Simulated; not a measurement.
## Zn_Si (+1) in a 72-atom cell of SiO2 (P3_121)

Wanted: the geometry of Zn_Si at charge +1 in SiO2 (P3_121), and the states that it brings. We take a cell of 72 host atoms with 1 Si taken out and 1 Zn put in.

Method: plane-wave PAW DFT, r2SCAN; relaxation and single points of a defect supercell at fixed charge in a uniform background.

## 1. The starting structure

The cell holds 72 atoms: 23 Si, 48 O and 1 Zn. Its edges and angles: a = 9.842 Å, b = 9.842 Å, c = 10.833 Å, α = 90.0°, β = 90.0°, γ = 120.0°. It derives from SiO2 (space group P3_121). Nearest the centre at fractional (0.266, 0.266, 0.500): Zn10 at 0.00 Å, O9 at 1.61 Å, O14 at 1.61 Å, O16 at 1.62 Å, O4 at 1.62 Å, Si30 at 3.06 Å, Si38 at 3.06 Å, Si12 at 3.06 Å. The cell carries charge +1.

Structure file:

```xyz
72
Lattice="9.8422 0.0000 0.0000 -4.9211 8.5236 0.0000 0.0000 0.0000 10.8331" Properties=species:S:1:pos:R:3 pbc="T T T"
Si    1.3066    2.2631    0.0000
Si   -1.1539    1.9987    3.6110
Si    2.3079    0.0000    1.8055
O     0.3072    1.7610    4.2497
O     0.7818    3.6474    0.6387
O    -1.0891    3.1152    2.4442
O     1.3715    1.1466    1.1668
O     3.2424    0.6144    2.9723
O     2.7678    2.5008    4.7778
Zn    1.3066    2.2631    5.4165
Si   -1.1539    1.9987    9.0276
Si    2.3079    0.0000    7.2220
O     0.3072    1.7610    9.6663
O     0.7818    3.6474    6.0552
O    -1.0891    3.1152    7.8608
O     1.3715    1.1466    6.5833
O     3.2424    0.6144    8.3889
O     2.7678    2.5008   10.1944
Si   -1.1539    6.5249    0.0000
Si   -3.6145    6.2605    3.6110
Si   -0.1527    4.2618    1.8055
O    -2.1533    6.0228    4.2497
O    -1.6787    7.9092    0.6387
O    -3.5496    7.3770    2.4442
O    -1.0891    5.4084    1.1668
O     0.7818    4.8762    2.9723
O     0.3072    6.7626    4.7778
Si   -1.1539    6.5249    5.4165
Si   -3.6145    6.2605    9.0276
Si   -0.1527    4.2618    7.2220
O    -2.1533    6.0228    9.6663
O    -1.6787    7.9092    6.0552
O    -3.5496    7.3770    7.8608
O    -1.0891    5.4084    6.5833
O     0.7818    4.8762    8.3889
O     0.3072    6.7626   10.1944
Si    6.2277    2.2631    0.0000
Si    3.7672    1.9987    3.6110
Si    7.2290    0.0000    1.8055
O     5.2283    1.7610    4.2497
O     5.7029    3.6474    0.6387
O     3.8320    3.1152    2.4442
O     6.2926    1.1466    1.1668
O     8.1635    0.6144    2.9723
O     7.6889    2.5008    4.7778
Si    6.2277    2.2631    5.4165
Si    3.7672    1.9987    9.0276
Si    7.2290    0.0000    7.2220
O     5.2283    1.7610    9.6663
O     5.7029    3.6474    6.0552
O     3.8320    3.1152    7.8608
O     6.2926    1.1466    6.5833
O     8.1635    0.6144    8.3889
O     7.6889    2.5008   10.1944
Si    3.7672    6.5249    0.0000
Si    1.3066    6.2605    3.6110
Si    4.7684    4.2618    1.8055
O     2.7678    6.0228    4.2497
O     3.2424    7.9092    0.6387
O     1.3715    7.3770    2.4442
O     3.8320    5.4084    1.1668
O     5.7029    4.8762    2.9723
O     5.2283    6.7626    4.7778
Si    3.7672    6.5249    5.4165
Si    1.3066    6.2605    9.0276
Si    4.7684    4.2618    7.2220
O     2.7678    6.0228    9.6663
O     3.2424    7.9092    6.0552
O     1.3715    7.3770    7.8608
O     3.8320    5.4084    6.5833
O     5.7029    4.8762    8.3889
O     5.2283    6.7626   10.1944
```

Known beforehand: the electronic dielectric constant, (2.49, 2.49, 2.52), and the static one, (4.64, 4.64, 4.86), computed on the host (DFPT, PBEsol, on the r2SCAN cell), and a cell off the functional's own equilibrium shifts the ionic part.

The cell's shortest repeat is 9.8 Å.

Spin is on, and the cell's moment is fixed at 3 μB.

## 2. Relaxing the atoms, r2SCAN

Each atom starts 0.05 Å or so off its site in a random direction: a symmetric start keeps its symmetry, and would miss off-centre moves and Jahn–Teller distortions. Forces are taken at one point at (¼, ¼, ¼). The cell holds 1 electron fewer than the neutral one, with a uniform background that keeps it neutral on the whole. The moment is locked at 3 μB to get this spin state; other moments, where tried, are runs of their own.

File qp1_M3.relax/input.yaml:

```yaml
crystal:
  lattice:
    - [4.92110207, 0.0, 0.0]
    - [-2.46055103, 4.2617994, 0.0]
    - [0.0, 0.0, 5.41653476]
  atoms:
    - { symbol: Si, position: [0.53102872, 0.53102872, 0.0] }
    - { symbol: Si, position: [0.0, 0.46897128, 0.66666667] }
    - { symbol: Si, position: [0.46897128, 0.0, 0.33333333] }
    - { symbol: O, position: [0.26903805, 0.413213, 0.78458424] }
    - { symbol: O, position: [0.586787, 0.85582505, 0.11791757] }
    - { symbol: O, position: [0.14417495, 0.73096195, 0.4512509] }
    - { symbol: O, position: [0.413213, 0.26903805, 0.21541576] }
    - { symbol: O, position: [0.73096195, 0.14417495, 0.5487491] }
    - { symbol: O, position: [0.85582505, 0.586787, 0.88208243] }
  supercell: [2, 2, 2]
  defects: [{ substitution: { at: 9, symbol: Zn } }]
total_charge: 1
basis:
  ecutwfc: 500
  xc_grid: 2
hamiltonian:
  xc: r2scan
  pseudopotentials: { kind: paw, paw: { folder: soft_1 } }
kpoints:
  mp_grid: { grid: [1, 1, 1], shift: [0.25, 0.25, 0.25] }
magnetization:
  spin_polarized: true
  initial_magnetization: 3
  spin_locking: { lock_magnetization: hard }
scf:
  occupations: { method: fixed }
  max_iter: 100
output:
  forces: true
  charged_corrections: { epsilon: [2.49, 2.49, 2.52], static_epsilon: [4.64, 4.64, 4.86] }
relax:
  f_tol: 0.02
  max_steps: 80
  random_displacement: { amplitude: 0.05, seed: 6932 }
checkpoint:
  write: "../qp1_M3.relax.run"
  compress: false
  write_wavefunctions: true
  write_every: 100000
```

Started as:

```sh
> dft run input.yaml --threads 4 --pin off --max-ram 15073MiB --backend cpu --events-out ev --progress --plain --runs-dir out
```

Numbers of over 12 decimals in the logs are rounded to 6 here.

Log:

```text
[... repeated set-up lines and file paths are left out, and long positions are rounded to six places ...]
Warning: This run holds its total moment fixed (magnetization.spin_locking.lock_magnetization: hard) and mixes its density by anderson or broyden (scf.mixing.algorithm, typed or taken by auto). [...]
Engine: dft, x86_64-unknown-linux-gnu
Pseudopotentials: kind: paw
Pseudopotential: Si, paw, valence charge 4, recommended cutoff 500 eV (meta_gga), soft_1/Si.paw
Pseudopotential: O, paw, valence charge 6, recommended cutoff 500 eV (meta_gga), soft_1/O.paw
Pseudopotential: Zn, paw, valence charge 12, recommended cutoff 500 eV (meta_gga), soft_1/Zn.paw
Functional definition: r2SCAN
  parameter k0 = 0.174
  parameter k1 = 0.065
  parameter a1 = 4.9479
  exchange = r2scan_x(k0 = k0, k1 = k1, a1 = a1)
  correlation = r2scan_c
Crystal: 72 atoms, lattice volume = 908.797 Å³
Basis set: ecut = 500 eV, 23025 PW (Γ), exchange–correlation on 144×144×160 points (8 copies of the dense FFT grid, shifted against one another)
Bands: 269, of which v1, the nominal top of the filled ones, is band 196 counted from 1 (195 counted from 0)
Symmetry: 1 space group operations
k-points: 1
Non-local potential: Si, projectors of the file, l = 0: 2, l = 1: 2, l = 2: 1
Non-local potential: O, projectors of the file, l = 0: 2, l = 1: 2, l = 2: 1
Non-local potential: Zn, projectors of the file, l = 0: 2, l = 1: 2, l = 2: 3, l = 3: 1
PAW form: soft (Blöchl's): semilocal exchange-correlation on the pseudo side does not see the compensation charge
PAW frozen core: Si, regenerated for the run's functional (the file was generated under x = pbe(κ = 0.804, μ = 0.219515), c = pbe(β = 0.066725))
PAW frozen core: O, regenerated for the run's functional (the file was generated under x = pbe(κ = 0.804, μ = 0.219515), c = pbe(β = 0.066725))
PAW frozen core: Zn, regenerated for the run's functional (the file was generated under x = pbe(κ = 0.804, μ = 0.219515), c = pbe(β = 0.066725))
PAW one-centre angular grid: Si, 302 points (default); XC on 160 Gauss nodes
PAW one-centre angular grid: O, 302 points (default); XC on 160 Gauss nodes
PAW one-centre angular grid: Zn, 590 points (default); XC on 160 Gauss nodes
Initial density: superposition of atomic densities (chi_scale 0.1, normalization cell, long waves kept (reshape's long-wave potential 0.41 eV rms))
Starting moments: Σ|m| = 3 μB on 72 of 72 sites
Initial wavefunctions: pseudopotential atomic-orbital guess
Functional: x = r2scan, c = r2scan; τ floored in thin density (d = 2e-4 eV/Å³)
SCF iter   1: F=—  HF=-45430.155834 eV  |F-HF|=—  |Δ(HF+E_count)|=         —  Δρ=6.95e-2 (↑6.95e-2 ↓6.86e-2)  dr2=1.71e2  dr2_τ=4.07e0  dr2_m=5.45e-1  M=3.000 μB ∫|m|=3.064 μB  β_m=1.20  ethr=3.10e-3  ⟨swp⟩=5.0  Hψ=2098  notcnv=0  defer=138
preconditioner: auto → Resta (q_TF=auto, 2.371 Å⁻¹)  ε∞=2.6  [insulator: Δε(μ)=0.044 eV  Ē_g=19.136 eV  n_scr=212 (ndim 8)  ℏωp=24.4 eV  f_vac=0.006  ε∞_Penn≈2.6]
spin=Collinear: Resta preconditioning applied to the charge; magnetization (m = ρ↑ − ρ↓) channel mixes plain (no charge-response kernel on spin).
SCF iter   2: F=—  HF=-45397.266256 eV  |F-HF|=—  |Δ(HF+E_count)|=    3.29e1  Δρ=4.44e-2 (↑3.39e-2 ↓4.44e-2)  dr2=4.27e1  dr2_τ=6.86e-1  dr2_m=3.01e0  M=3.000 μB ∫|m|=3.605 μB  β_m=1.20  ethr=3.10e-3  ⟨swp⟩=3.5  Hψ=961  notcnv=0  defer=141  κ⁻¹=1.0e0(r=1)
SCF iter   3: F=—  HF=-45393.010179 eV  |F-HF|=—  |Δ(HF+E_count)|=    4.26e0  Δρ=2.41e-2 (↑2.10e-2 ↓2.41e-2)  dr2=1.13e1  dr2_τ=1.94e-1  dr2_m=9.60e-1  M=3.000 μB ∫|m|=3.225 μB  β_m=1.20  ethr=3.10e-3  ⟨swp⟩=2.5  Hψ=930  notcnv=0  defer=140  κ⁻¹=2.4e-1(r=2)
SCF iter   4: F=—  HF=-45394.717818 eV  |F-HF|=—  |Δ(HF+E_count)|=    1.71e0  Δρ=1.65e-2 (↑1.35e-2 ↓1.65e-2)  dr2=4.83e0  dr2_τ=1.05e-1  dr2_m=2.47e-1  M=3.000 μB ∫|m|=3.315 μB  β_m=1.20  ethr=2.89e-3  ⟨swp⟩=3.0  Hψ=939  notcnv=0  defer=141  κ⁻¹=5.1e-2(r=3)
SCF iter   5: F=—  HF=-45395.024291 eV  |F-HF|=—  |Δ(HF+E_count)|=   3.06e-1  Δρ=1.41e-2 (↑9.97e-3 ↓1.41e-2)  dr2=2.83e0  dr2_τ=4.74e-2  dr2_m=2.21e-1  M=3.000 μB ∫|m|=3.316 μB  β_m=1.20  ethr=1.23e-3  ⟨swp⟩=2.5  Hψ=504  notcnv=0  defer=142  κ⁻¹=1.5e-2(r=4)
SCF iter   6: F=—  HF=-45395.263829 eV  |F-HF|=—  |Δ(HF+E_count)|=   2.40e-1  Δρ=1.31e-2 (↑6.30e-3 ↓1.31e-2)  dr2=2.49e0  dr2_τ=3.12e-2  dr2_m=3.21e-1  M=3.000 μB ∫|m|=3.299 μB  β_m=1.20  ethr=7.23e-4  ⟨swp⟩=2.0  Hψ=837  notcnv=0  defer=142  κ⁻¹=1.3e-2(r=5)
SCF iter   7: F=—  HF=-45395.305167 eV  |F-HF|=—  |Δ(HF+E_count)|=   4.13e-2  Δρ=6.40e-3 (↑5.00e-3 ↓6.40e-3)  dr2=6.42e-1  dr2_τ=1.50e-2  dr2_m=5.90e-2  M=3.000 μB ∫|m|=3.279 μB  β_m=1.20  ethr=6.37e-4  ⟨swp⟩=2.0  Hψ=403  notcnv=0  defer=143  κ⁻¹=3.7e-3(r=6)
SCF iter   8: F=—  HF=-45395.457447 eV  |F-HF|=—  |Δ(HF+E_count)|=   1.52e-1  Δρ=4.53e-3 (↑1.46e-3 ↓4.53e-3)  dr2=3.10e-1  dr2_τ=5.83e-3  dr2_m=3.93e-2  M=3.000 μB ∫|m|=3.288 μB  β_m=1.20  ethr=1.64e-4  ⟨swp⟩=2.0  Hψ=558  notcnv=0  defer=143  κ⁻¹=1.4e-3(r=7)
SCF iter   9: F=—  HF=-45395.462005 eV  |F-HF|=—  |Δ(HF+E_count)|=   4.56e-3  Δρ=3.19e-3 (↑9.07e-4 ↓3.19e-3)  dr2=1.67e-1  dr2_τ=2.21e-3  dr2_m=2.17e-2  M=3.000 μB ∫|m|=3.279 μB  β_m=1.20  ethr=7.94e-5  ⟨swp⟩=2.0  Hψ=403  notcnv=0  defer=143  κ⁻¹=5.7e-4(r=8)
SCF iter  10: F=—  HF=-45395.465281 eV  |F-HF|=—  |Δ(HF+E_count)|=   3.28e-3  Δρ=1.25e-3 (↑6.05e-4 ↓1.25e-3)  dr2=2.47e-2  dr2_τ=3.78e-4  dr2_m=2.12e-3  M=3.000 μB ∫|m|=3.271 μB  β_m=1.20  ethr=4.28e-5  ⟨swp⟩=2.5  Hψ=404  notcnv=0  defer=143  κ⁻¹=2.5e-4(r=8)
SCF iter  11: F=—  HF=-45395.467003 eV  |F-HF|=—  |Δ(HF+E_count)|=   1.72e-3  Δρ=7.18e-4 (↑5.15e-4 ↓7.18e-4)  dr2=8.05e-3  dr2_τ=1.38e-4  dr2_m=3.10e-4  M=3.000 μB ∫|m|=3.271 μB  β_m=1.20  ethr=6.32e-6  ⟨swp⟩=2.0  Hψ=554  notcnv=0  defer=143  κ⁻¹=9.1e-5(r=8)
SCF iter  12: F=—  HF=-45395.470256 eV  |F-HF|=—  |Δ(HF+E_count)|=   3.25e-3  Δρ=6.87e-4 (↑3.40e-4 ↓6.87e-4)  dr2=7.48e-3  dr2_τ=1.22e-4  dr2_m=7.89e-4  M=3.000 μB ∫|m|=3.271 μB  β_m=1.20  ethr=2.06e-6  ⟨swp⟩=2.0  Hψ=760  notcnv=0  defer=143  κ⁻¹=5.3e-5(r=8)
SCF iter  13: F=—  HF=-45395.471169 eV  |F-HF|=—  |Δ(HF+E_count)|=   9.13e-4  Δρ=6.06e-4 (↑2.13e-4 ↓6.06e-4)  dr2=6.30e-3  dr2_τ=7.63e-5  dr2_m=6.55e-4  M=3.000 μB ∫|m|=3.270 μB  β_m=1.20  ethr=1.91e-6  ⟨swp⟩=1.5  Hψ=401  notcnv=0  defer=143  κ⁻¹=7.5e-5(r=8)
SCF iter  14: F=—  HF=-45395.471555 eV  |F-HF|=—  |Δ(HF+E_count)|=   3.86e-4  Δρ=3.21e-4 (↑1.37e-4 ↓3.21e-4)  dr2=1.33e-3  dr2_τ=2.84e-5  dr2_m=2.00e-4  M=3.000 μB ∫|m|=3.270 μB  β_m=1.20  ethr=1.61e-6  ⟨swp⟩=1.5  Hψ=400  notcnv=0  defer=143  κ⁻¹=2.2e-4(r=8)
[...]
SCF iter   8: F=—  HF=-45401.699949 eV  |F-HF|=—  |Δ(HF+E_count)|=   7.56e-4  Δρ=3.39e-5 (↑1.87e-5 ↓3.39e-5)  dr2=1.42e-5  dr2_τ=2.16e-7  dr2_m=1.13e-6  M=3.000 μB ∫|m|=3.394 μB  β_m=1.20  ethr=1.52e-8  ⟨swp⟩=2.0  Hψ=735  notcnv=0  defer=137  κ⁻¹=8.0e-5(r=7)
SCF iter   9: F=—  HF=-45401.699953 eV  |F-HF|=—  |Δ(HF+E_count)|=   3.80e-6  Δρ=2.50e-5 (↑1.37e-5 ↓2.50e-5)  dr2=7.22e-6  dr2_τ=7.44e-8  dr2_m=4.91e-7  M=3.000 μB ∫|m|=3.394 μB  β_m=1.20  ethr=3.62e-9  ⟨swp⟩=2.0  Hψ=653  notcnv=0  defer=137  κ⁻¹=1.9e-5(r=8)
SCF iter  10: F=—  HF=-45401.699955 eV  |F-HF|=—  |Δ(HF+E_count)|=   2.28e-6  Δρ=1.86e-5 (↑1.07e-5 ↓1.86e-5)  dr2=3.75e-6  dr2_τ=3.81e-8  dr2_m=2.59e-7  M=3.000 μB ∫|m|=3.394 μB  β_m=1.20  ethr=1.85e-9  ⟨swp⟩=2.0  Hψ=735  notcnv=0  defer=137  κ⁻¹=5.4e-6(r=8)
SCF iter  11: F=—  HF=-45401.699956 eV  |F-HF|=—  |Δ(HF+E_count)|=   1.35e-6  Δρ=1.24e-5 (↑7.83e-6 ↓1.24e-5)  dr2=1.50e-6  dr2_τ=1.25e-8  dr2_m=8.37e-8  M=3.000 μB ∫|m|=3.394 μB  β_m=1.20  ethr=9.59e-10  ⟨swp⟩=2.0  Hψ=735  notcnv=0  defer=137  κ⁻¹=7.0e-6(r=8)
SCF iter  12: F=—  HF=-45401.699957 eV  |F-HF|=—  |Δ(HF+E_count)|=   1.09e-6  Δρ=6.55e-6 (↑4.41e-6 ↓6.55e-6)  dr2=4.75e-7  dr2_τ=5.49e-9  dr2_m=2.73e-8  M=3.000 μB ∫|m|=3.394 μB  β_m=1.20  ethr=3.85e-10  ⟨swp⟩=2.5  Hψ=789  notcnv=0  defer=138  κ⁻¹=2.2e-6(r=8)
SCF iter  13: F=—  HF=-45401.699958 eV  |F-HF|=—  |Δ(HF+E_count)|=   2.78e-7  Δρ=3.24e-6 (↑2.58e-6 ↓3.24e-6)  dr2=1.55e-7  dr2_τ=2.67e-9  dr2_m=4.61e-9  M=3.000 μB ∫|m|=3.394 μB  β_m=1.20  ethr=1.22e-10  ⟨swp⟩=2.5  Hψ=792  notcnv=0  defer=138  κ⁻¹=2.1e-6(r=8)
SCF iter  14: F=-45401.699958 eV  HF=-45401.699958 eV  |F-HF|=2.70e-8  |Δ(HF+E_count)|=   9.66e-8  Δρ=1.62e-6 (↑1.35e-6 ↓1.62e-6)  dr2=4.17e-8  dr2_τ=8.11e-10  dr2_m=7.12e-10  M=3.000 μB ∫|m|=3.394 μB  ethr=2.56e-11  ⟨swp⟩=4.0  Hψ=1572  notcnv=0
SCF 14 converged in 14 iterations: F = -45401.699958 eV  dr2 = 4.17e-8
relax step  14: F+E_penalty+E_count = -45401.69995784 eV  Δ(F+E_penalty+E_count) = -1.099e-3 eV  max|allowed force component| = 1.036e-2 eV/Å  Δτ_max = 0.0075 Å  (14 SCF iters, accepted)
NSCF: frozen V_eff on 1 k-points
the band table was solved once a step of the walk had ended and its energy, with any forces and stress, was formed, with the checks that follow a solve (2895 applications of the Hamiltonian). They found nothing against the state; [...]
iter 1 solved again at ethr=1.07e-11 eV; its pass at ethr=3.10e-3 eV (dr2=4.18e-8 eV) is discarded
SCF iter   1: F=—  HF=-45401.699958 eV  |F-HF|=—  |Δ(HF+E_count)|=         —  Δρ=1.62e-6 (↑1.35e-6 ↓1.62e-6)  dr2=4.17e-8  dr2_τ=8.11e-10  dr2_m=7.12e-10  M=3.000 μB ∫|m|=3.394 μB  β_m=1.20  ethr=1.07e-11  ⟨swp⟩=1.0  Hψ=1498  notcnv=0
SCF iter   2: F=-45401.699958 eV  HF=-45401.699958 eV  |F-HF|=1.83e-8  |Δ(HF+E_count)|=   1.40e-8  Δρ=1.21e-6 (↑1.05e-6 ↓1.21e-6)  dr2=2.45e-8  dr2_τ=4.07e-10  dr2_m=1.93e-10  M=3.000 μB ∫|m|=3.394 μB  ethr=1.07e-11  ⟨swp⟩=2.5  Hψ=965  notcnv=0
SCF 15 converged in 2 iterations: F = -45401.699958 eV  dr2 = 2.45e-8
NSCF: frozen V_eff on 1 k-points
the band table was solved once a step of the walk had ended and its energy, with any forces and stress, was formed, with the checks that follow a solve (1874 applications of the Hamiltonian). They found nothing against the state; [...]
SCF converged after 2 iterations
Stability not checked: this state was not tested for a lower state beside it, because the mixer in use, unlike msr1, does not test its closes by its own steps (another_mixer; see scf.mixing.algorithm and scf.lower_state_search)
Magnetization: 3.0000 μB (197.0000 up, 194.0000 down)
Absolute magnetization: 3.3967 μB (∫|ρ↑−ρ↓|, with the PAW one-centre terms)
Spin contamination: 0.0176 ħ² per cell (⟨S²⟩ above its minimum at these occupations)
Per-site moments (μB) at R_I (Å): [(-0.000135288, 0.666258), (-0.0022659, 0.661760), (-8.634395412123412e-5, 0.663718), [... 69 left out ...]
Free energy (F): -45401.699958 eV
Harris-Foulkes:  -45401.699958 eV  (|F-HF|=1.83e-8)
Internal energy: -45401.699958 eV  (E = F + TS)
E sigma→0 (E₀):  -45401.699958 eV
Fermi energy:    2.276946 (↑ 2.019959, ↓ 2.276946) eV
--- Per-component energies (eV) ---
  E_band       = -1943.306220
  E_kinetic    = 9466.583364
  E_local      = -25571.728730  (includes V_loc(G=0)·N_el)
  E_nonlocal   = 3797.812673
  E_hartree    = 9434.906833
  E_xc         = -4722.313223
  E_vxc        = -6199.524750  (∫ρ·V_xc dr)
  E_paw        = -21794.972868  (= ΣΔE_a)
  E_vpaw       = -2694.449207  (= ΣTr[D̂ρ^β])
  E_aug_tail   = 0.013594  (compensation charges beyond the density's cutoff)
  E_vtau       = 388.172912  (kinetic-family band-sum trace: ∫τ·v_τ [+ j·A + Jᵃ·Aᵃ] dr)
  E_ewald      = -16008.527850
  E_core_change = -3.473752  (= ΣΔE_core)
  E_smearing   = -0.000000  (= −TS)
  E_closure    = -0.000000  (closes the sum)
  E_deformation_potential = 11.832405  (in the stress; not in F)
  Σ components = -45401.699958   (vs F -45401.699958, Δ=0.00e0)
--- Forces (eV/Å), atoms counted from 1 ---
  atom   1  Si    -0.00074951    -0.00607930     0.00491041
  atom   2  Si    -0.01001584     0.00270541     0.00995491
  [... 1 atom left out ...]
  atom   4  O      0.00305083    -0.00156532    -0.00733746
  [... 4 atoms left out ...]
  atom   9  O     -0.00683842     0.00794311     0.00313985
  atom  10  Zn    -0.00311836    -0.00498631     0.01034339
  [... 1 atom left out ...]
  atom  12  Si    -0.00447740     0.00379671    -0.00034037
  [... 1 atom left out ...]
  atom  14  O     -0.00213665     0.00181233    -0.00505974
  [... 1 atom left out ...]
  atom  16  O     -0.00024315     0.00187486    -0.00665906
  [... 13 atoms left out ...]
  atom  30  Si    -0.00618994     0.00030045     0.00887750
  [... 1 atom left out ...]
  atom  32  O      0.00233152    -0.00194755    -0.00456720
  [... 5 atoms left out ...]
  atom  38  Si     0.00529496    -0.00016471    -0.00375475
  [... 34 atoms left out ...]
  max |Σ_I F_I| component: 5.39e-4 eV/Å
--- Charged-cell corrections in eV (Makov–Payne, q = +1.000 e, ε = [4.640, 4.640, 4.860]) ---
  F (periodic)     = -45401.699958  (uncorrected; the corrections below are reported, never added to it)
  E_corr1          = +0.447975  (monopole, q²α_M/2ε̄L, of the cell on which ε is isotropic)
  F Makov-Payne    = -45401.251983  (F + E_corr1; no measured alignment; for a localised charge, not one spread in a band: unchecked)
  no potential alignment in this run, which stands beside a crystal: run the host's input off dft write-host-input, and read the two finished runs by dft place-levels (neither reads a slab, a wire or a sheet, whose cell leaves a vacuum)
--- Band table (eV) ---
  k-point 0 ↑: bands = ["-18.3252", "-18.2823", "-18.0183", "-17.9628", [... 261 left out ...] "14.9223", "14.9711", "14.9956", "15.0513"]
  k-point 0 ↓: bands = ["-18.1524", "-18.0783", "-17.9402", "-17.9217", [... 261 left out ...] "14.9726", "14.9973", "15.0272", "15.0682"]
--- Relaxed structure (14 steps of the walk, 11 accepted, 0 SCFs on fresh bases) ---
  F+E_penalty+E_count = -45401.69995784 eV   max|allowed force component| = 1.036e-2 eV/Å
  atoms:
    - { symbol: Si, position: [0.272445, 0.272418, 4.431480716624133e-5] }
    - { symbol: Si, position: [-0.004691, 0.225433, 0.327919] }
    [... 1 atom left out ...]
    - { symbol: O, position: [0.133926, 0.191961, 0.371818] }
    [... 4 atoms left out ...]
    - { symbol: O, position: [0.474840, 0.316473, 0.435541] }
    - { symbol: Zn, position: [0.278245, 0.277975, 0.499975] }
    [... 1 atom left out ...]
    - { symbol: Si, position: [0.225885, -0.004626, 0.672464] }
    [... 1 atom left out ...]
    - { symbol: O, position: [0.316585, 0.474804, 0.563914] }
    [... 1 atom left out ...]
    - { symbol: O, position: [0.193088, 0.134846, 0.629319] }
    [... 13 atoms left out ...]
    - { symbol: Si, position: [0.227149, 0.516526, 0.675317] }
    [... 1 atom left out ...]
    - { symbol: O, position: [0.290417, 0.938782, 0.557017] }
    [... 5 atoms left out ...]
    - { symbol: Si, position: [0.516426, 0.226868, 0.324271] }
    [... 34 atoms left out ...]
```

It took 12 min on 4 threads of Intel Xeon Platinum 8259CL at 2.50GHz (Skylake/Cascade Lake), shared host; peak memory 3.8 GiB.

(Continued in part 2 of 2.)

[Logs are printed without paths, hosts, clocks, repeated set-up lines and the standing remarks that a program may print on its own settings, such as how far it seeks lower states.]

[Hosts, paths, dates, database ids (printed as entryN), source tags and the programs' standing remarks are cut or masked in the printed files.]

[A defect's name tells the site on which it was built; relaxed atoms can leave that site.]

[For some hosts the program warned that the k-mesh of the response run may be too coarse for force constants and the static dielectric constant; such warnings are not shown here.]
